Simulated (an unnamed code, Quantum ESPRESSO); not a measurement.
**Lattice dynamics of BeSe (F-43m) in two programs**

Wanted: phonon bands, density of states and zone-centre response of BeSe (F-43m).

Program: Quantum ESPRESSO 7.5. Level of theory: DFT LDA, scalar-relativistic, plane waves, GBRV ultrasoft pseudopotentials. Results are calculated unless marked as measured.

The database entry behind the starting cell differs from later determinations by our own check (about 1.3 % short), so it need not match the best structure at ambient conditions.

## 1. The structure

It takes space group F-43m (No. 216, cubic). The conventional cell has a = 5.070 Å, b = 5.070 Å, c = 5.070 Å, α = 90.00°, β = 90.00°, γ = 90.00°. Nearest to Be lie 4 Se at 2.20 Å. Nearest to Se lie 4 Be at 2.20 Å. Farther neighbours and most contacts between anions are not listed.

## 2. A first look

Before anything dear is run, a loose run with smearing shows whether this is a metal and how far the cell is from rest.

Contents of probe.in:

```
&CONTROL
  calculation = 'scf'
  prefix      = 'x'
  outdir      = './tmp'
  pseudo_dir  = './pseudo'
  tprnfor     = .true.
  tstress     = .true.
  verbosity   = 'high'
/
&SYSTEM
  ibrav       = 2
  celldm(1)   = 9.58091145
  nat         = 2
  ntyp        = 2
  ecutwfc     = 45.0
  ecutrho     = 270.0
  occupations = 'smearing'
  smearing    = 'gaussian'
  degauss     = 0.01
/
&ELECTRONS
  conv_thr         = 1.0d-07
  mixing_beta      = 0.7
  electron_maxstep = 100
/
ATOMIC_SPECIES
 Be      9.0122  Be.upf
 Se     78.9710  Se.upf
ATOMIC_POSITIONS crystal
 Be     0.000000000   0.000000000   0.000000000
 Se     0.250000000   0.250000000   0.250000000
K_POINTS automatic
 6 6 6 0 0 0
```

Launch:

```console
$ OMP_NUM_THREADS=1 mpirun -n 2 pw.x -nk 2 -in probe.in > probe.out
```

Log:

```text
[banners, grids, parts of the stress and lines that vanish by symmetry left out]
Program PWSCF v.7.5
     bravais-lattice index     =            2
     lattice parameter (alat)  =       9.5809  a.u.
[...]
kinetic-energy cutoff     =      45.0000  Ry
     charge density cutoff     =     270.0000  Ry
     scf convergence threshold =      1.0E-07
[...]
Exchange-correlation= SLA  PZ   NOGX NOGC
                           (   1   1   0   0   0   0   0)
[...]
24 Sym. Ops. (no inversion) found
[...]
(     0          1          0      )
                  (     0          0          1      )
[...]
(  0.0000000  1.0000000  0.0000000 )
                  (  0.0000000  0.0000000  1.0000000 )
[...]
(     1          0         -1      )
                  (     0          0         -1      )
[...]
(  0.0000000  1.0000000  0.0000000 )
[...]
(    -1          0          1      )
                  (    -1          0          0      )
[...]
(  0.0000000  0.0000000  1.0000000 )
                  (  0.0000000 -1.0000000  0.0000000 )
[...]
number of k points=    16  Gaussian smearing, width (Ry)=  0.0100
[...]
End of self-consistent calculation
[...]
the Fermi energy is     6.6895 ev
!    total energy              =     -71.30240572 Ry
[...]
convergence has been achieved in   5 iterations
[...]
atom    1 type  1   force =    -0.00000000   -0.00000000    0.00000000
     atom    2 type  2   force =     0.00000000    0.00000000   -0.00000000
[...]
Total force =     0.000000     Total SCF correction =     0.000000
[...]
total   stress  (Ry/bohr**3)                   (kbar)     P=        8.12
[...]
XML data file, charge density, pseudopotentials, collected wavefunctions

   JOB DONE.
```

The job ended after 6.4 s (2 MPI ranks of Arm Neoverse N1, shared host; 9.3 s of CPU time).

This step gave:

- volume per atom: 16.29 Å³
- pressure: 0.8120 GPa
- gap on the k-mesh: 2.371 eV

A gap of 2.4 eV opens on this mesh, so the crystal is taken as an insulator; the start stands at 0.81 GPa.

## 3. Relaxation

The harmonic expansion starts where the forces on the atoms vanish, and stress shifts the frequencies, so cell and atoms are relaxed with tight thresholds.

Contents of relax.in:

```
&CONTROL
  calculation   = 'vc-relax'
  prefix        = 'x'
  outdir        = './tmp'
  pseudo_dir    = './pseudo'
  tprnfor       = .true.
  tstress       = .true.
  forc_conv_thr = 2.0d-05
  etot_conv_thr = 1.0d-07
  nstep         = 40
/
&SYSTEM
  ibrav       = 2
  celldm(1)   = 9.58091145
  nat         = 2
  ntyp        = 2
  ecutwfc     = 45.0
  ecutrho     = 270.0
  occupations = 'fixed'
  nbnd        = 7
/
&ELECTRONS
  conv_thr         = 1.0d-11
  mixing_beta      = 0.7
  electron_maxstep = 100
/
&IONS
/
&CELL
  press_conv_thr = 0.1
/
ATOMIC_SPECIES
 Be      9.0122  Be.upf
 Se     78.9710  Se.upf
ATOMIC_POSITIONS crystal
 Be     0.000000000   0.000000000   0.000000000
 Se     0.250000000   0.250000000   0.250000000
K_POINTS automatic
 8 8 8 0 0 0
```

Launch:

```console
$ OMP_NUM_THREADS=1 mpirun -n 2 pw.x -nk 2 -in relax.in > relax.out
```

Log:

```text
[banners, grids, parts of the stress and lines that vanish by symmetry left out]
[banner, memory and clock lines left out]
Program PWSCF v.7.5

[...]
kinetic-energy cutoff     =      45.0000  Ry
     charge density cutoff     =     270.0000  Ry
     scf convergence threshold =      1.0E-11
[...]
energy convergence thresh.=      1.0E-07
     force convergence thresh. =      2.0E-05
     press convergence thresh. =      1.0E-01
     Exchange-correlation= SLA  PZ   NOGX NOGC
                           (   1   1   0   0   0   0   0)
[...]
24 Sym. Ops. (no inversion) found
[...]
number of k points=    29
[...]
End of self-consistent calculation
[...]
highest occupied, lowest unoccupied level (ev):     5.6995    8.0719
!    total energy              =     -71.30274204 Ry
[...]
convergence has been achieved in   8 iterations
[...]
atom    1 type  1   force =    -0.00000000    0.00000000    0.00000000
     atom    2 type  2   force =     0.00000000    0.00000000    0.00000000
     Total force =     0.000000     Total SCF correction =     0.000000
[...]
total   stress  (Ry/bohr**3)                   (kbar)     P=        7.40
[...]
number of bfgs steps    =   0
[...]
CELL_PARAMETERS (alat=  9.58091145)
[...]
ATOMIC_POSITIONS (crystal)
Be               0.0000000000       -0.0000000000        0.0000000000
Se               0.2500000000        0.2500000000        0.2500000000
[...]
New effective cutoffs (rho, wfc):  268.98   44.88
[...]
End of self-consistent calculation
[...]
highest occupied, lowest unoccupied level (ev):     5.6543    8.0351
!    total energy              =     -71.30277459 Ry
[...]
convergence has been achieved in   5 iterations
[...]
atom    1 type  1   force =     0.00000000    0.00000000    0.00000000
     atom    2 type  2   force =    -0.00000000   -0.00000000   -0.00000000
     Total force =     0.000000     Total SCF correction =     0.000000
[...]
total   stress  (Ry/bohr**3)                   (kbar)     P=        4.13
[...]
number of bfgs steps    =   1
[...]
CELL_PARAMETERS (alat=  9.58091145)
[...]
ATOMIC_POSITIONS (crystal)
Be              -0.0000000000        0.0000000000       -0.0000000000
Se               0.2500000000        0.2500000000        0.2500000000
[...]
New effective cutoffs (rho, wfc):  268.24   44.76
[...]
End of self-consistent calculation
[...]
highest occupied, lowest unoccupied level (ev):     5.6047    7.9948
!    total energy              =     -71.30278928 Ry
[...]
convergence has been achieved in   7 iterations
[...]
atom    1 type  1   force =    -0.00000000   -0.00000000   -0.00000000
     atom    2 type  2   force =     0.00000000    0.00000000    0.00000000
     Total force =     0.000000     Total SCF correction =     0.000000
[...]
total   stress  (Ry/bohr**3)                   (kbar)     P=        0.59
[...]
number of bfgs steps    =   2
[...]
CELL_PARAMETERS (alat=  9.58091145)
[...]
ATOMIC_POSITIONS (crystal)
[...]
New effective cutoffs (rho, wfc):  268.11   44.74
[...]
End of self-consistent calculation
[...]
highest occupied, lowest unoccupied level (ev):     5.5964    7.9881
!    total energy              =     -71.30279134 Ry
[...]
convergence has been achieved in   6 iterations
[...]
atom    1 type  1   force =    -0.00000000   -0.00000000   -0.00000000
     atom    2 type  2   force =     0.00000000    0.00000000    0.00000000
     Total force =     0.000000     Total SCF correction =     0.000000
[...]
total   stress  (Ry/bohr**3)                   (kbar)     P=        0.00
[...]
number of bfgs steps    =   3
[...]
small trust_radius: resetting bfgs history
[...]
CELL_PARAMETERS (alat=  9.58091145)
[...]
ATOMIC_POSITIONS (crystal)
[...]
New effective cutoffs (rho, wfc):  268.11   44.74
[...]
End of self-consistent calculation
[...]
highest occupied, lowest unoccupied level (ev):     5.5964    7.9881
!    total energy              =     -71.30279134 Ry
[...]
convergence has been achieved in   2 iterations
[...]
atom    1 type  1   force =     0.00000000    0.00000000   -0.00000000
     atom    2 type  2   force =    -0.00000000   -0.00000000    0.00000000
     Total force =     0.000000     Total SCF correction =     0.000000
[...]
total   stress  (Ry/bohr**3)                   (kbar)     P=        0.00
[...]
bfgs converged in   5 scf cycles and   4 bfgs steps
[...]
End of BFGS Geometry Optimization
     Final enthalpy           =     -71.3027913384 Ry
     File ./tmp/x.bfgs deleted, as requested
[...]
CELL_PARAMETERS (alat=  9.58091145)
[...]
ATOMIC_POSITIONS (crystal)
Be              -0.0000000000       -0.0000000000        0.0000000000
Se               0.2500000000        0.2500000000        0.2500000000
[...]
Final scf calculation at the relaxed structure.
[...]
kinetic-energy cutoff     =      45.0000  Ry
     charge density cutoff     =     270.0000  Ry
     scf convergence threshold =      1.0E-13
[...]
press convergence thresh. =      1.0E-01
     Exchange-correlation= SLA  PZ   NOGX NOGC
                           (   1   1   0   0   0   0   0)
[...]
24 Sym. Ops. (no inversion) found
[...]
number of k points=    29
[...]
c_bands:  1 eigenvalues not converged
[...]
End of self-consistent calculation
[...]
highest occupied, lowest unoccupied level (ev):     5.5964    7.9881
!    total energy              =     -71.30279524 Ry
[...]
convergence has been achieved in  10 iterations
[...]
atom    1 type  1   force =    -0.00000000    0.00000000   -0.00000000
     atom    2 type  2   force =     0.00000000   -0.00000000    0.00000000
     Total force =     0.000000     Total SCF correction =     0.000000
[...]
total   stress  (Ry/bohr**3)                   (kbar)     P=        0.04
[...]
XML data file, charge density, pseudopotentials, collected wavefunctions
```

It took 49 s on 2 MPI ranks.

Step by step:

```
step  energy less that of the first step (eV)  largest force (eV/Å)  pressure (GPa)  volume (Å³)
   1                                   0.0000                0.0000            0.74        32.58
   2                                  -0.0004                0.0000            0.41        32.70
   3                                  -0.0006                0.0000            0.06        32.84
   4                                  -0.0007                0.0000            0.00        32.86
   5                                  -0.0007                0.0000            0.00        32.86
   6                                  -0.0007                0.0000            0.00        32.86
```

```
conventional cell, symmetrised  before  after  change
                         a (Å)   5.070  5.085  +0.3 %
                         b (Å)   5.070  5.085  +0.3 %
                         c (Å)   5.070  5.085  +0.3 %
              volume (Å³/atom)   16.29  16.43  +0.9 %
```

The relaxed structure:

```xyz
2
Lattice="-2.5423 0.0000 2.5423 0.0000 2.5423 2.5423 -2.5423 2.5423 0.0000" Properties=species:S:1:pos:R:3 pbc="T T T"
Be    0.0000    0.0000    0.0000
Se   -1.2711    1.2711    1.2711
```

The last row of the table of steps is pw.x's closing run on a basis chosen anew for the final cell, so its energy can jump.

This step gave:

```yaml
volume_per_atom: 16.43 Å³
pressure: 0.004 GPa
gap_on_the_k_mesh: 2.392 eV
```

The volume changes by +0.9 % from the cell with which this run began.

## 4. Ground state

Perturbation theory inherits every error of the wavefunctions, so the threshold is set near the limit of the arithmetic. With a gap, occupations are fixed, which also allows the response to an electric field.

Contents of scf.in:

```
&CONTROL
  calculation = 'scf'
  prefix      = 'x'
  outdir      = './tmp'
  pseudo_dir  = './pseudo'
  tprnfor     = .true.
  tstress     = .true.
/
&SYSTEM
  ibrav       = 2
  celldm(1)   = 9.60846481
  nat         = 2
  ntyp        = 2
  ecutwfc     = 45.0
  ecutrho     = 270.0
  occupations = 'fixed'
  nbnd        = 7
/
&ELECTRONS
  conv_thr         = 1.0d-12
  mixing_beta      = 0.7
  electron_maxstep = 100
/
ATOMIC_SPECIES
 Be      9.0122  Be.upf
 Se     78.9710  Se.upf
ATOMIC_POSITIONS crystal
 Be     0.000000000   0.000000000   0.000000000
 Se     0.250000000   0.250000000   0.250000000
K_POINTS automatic
 8 8 8 0 0 0
```

Launch:

```console
$ OMP_NUM_THREADS=1 mpirun -n 2 pw.x -nk 2 -in scf.in > scf.out
```

Log:

```text
[banners, grids, parts of the stress and lines that vanish by symmetry left out]
[banner, memory and clock lines left out]
Program PWSCF v.7.5

[...]
kinetic-energy cutoff     =      45.0000  Ry
     charge density cutoff     =     270.0000  Ry
     scf convergence threshold =      1.0E-12
[...]
Exchange-correlation= SLA  PZ   NOGX NOGC
                           (   1   1   0   0   0   0   0)
[...]
24 Sym. Ops. (no inversion) found
[...]
number of k points=    29
[...]
c_bands:  1 eigenvalues not converged
[...]
End of self-consistent calculation
[...]
highest occupied, lowest unoccupied level (ev):     5.5964    7.9881
!    total energy              =     -71.30279524 Ry
[...]
convergence has been achieved in   9 iterations
[...]
atom    1 type  1   force =    -0.00000000   -0.00000000    0.00000000
     atom    2 type  2   force =     0.00000000    0.00000000   -0.00000000
     Total force =     0.000000     Total SCF correction =     0.000000
[...]
total   stress  (Ry/bohr**3)                   (kbar)     P=        0.04
[...]
XML data file, charge density, pseudopotentials, collected wavefunctions
```

The job ended after 13 s (2 MPI ranks; 17 s of CPU time).

The cell stands at 0.004 GPa, close enough for phonons.

[end of part 1 of 4]

[Host names and launcher messages were left out of these logs when they were recorded.]

[Logs are printed without paths, hosts, clocks, repeated set-up lines and the standing remarks that a program may print on its own settings, such as how far it seeks lower states.]

[Hosts, paths, dates, database ids (printed as entryN), source tags and the programs' standing remarks are cut or masked in the printed files.]
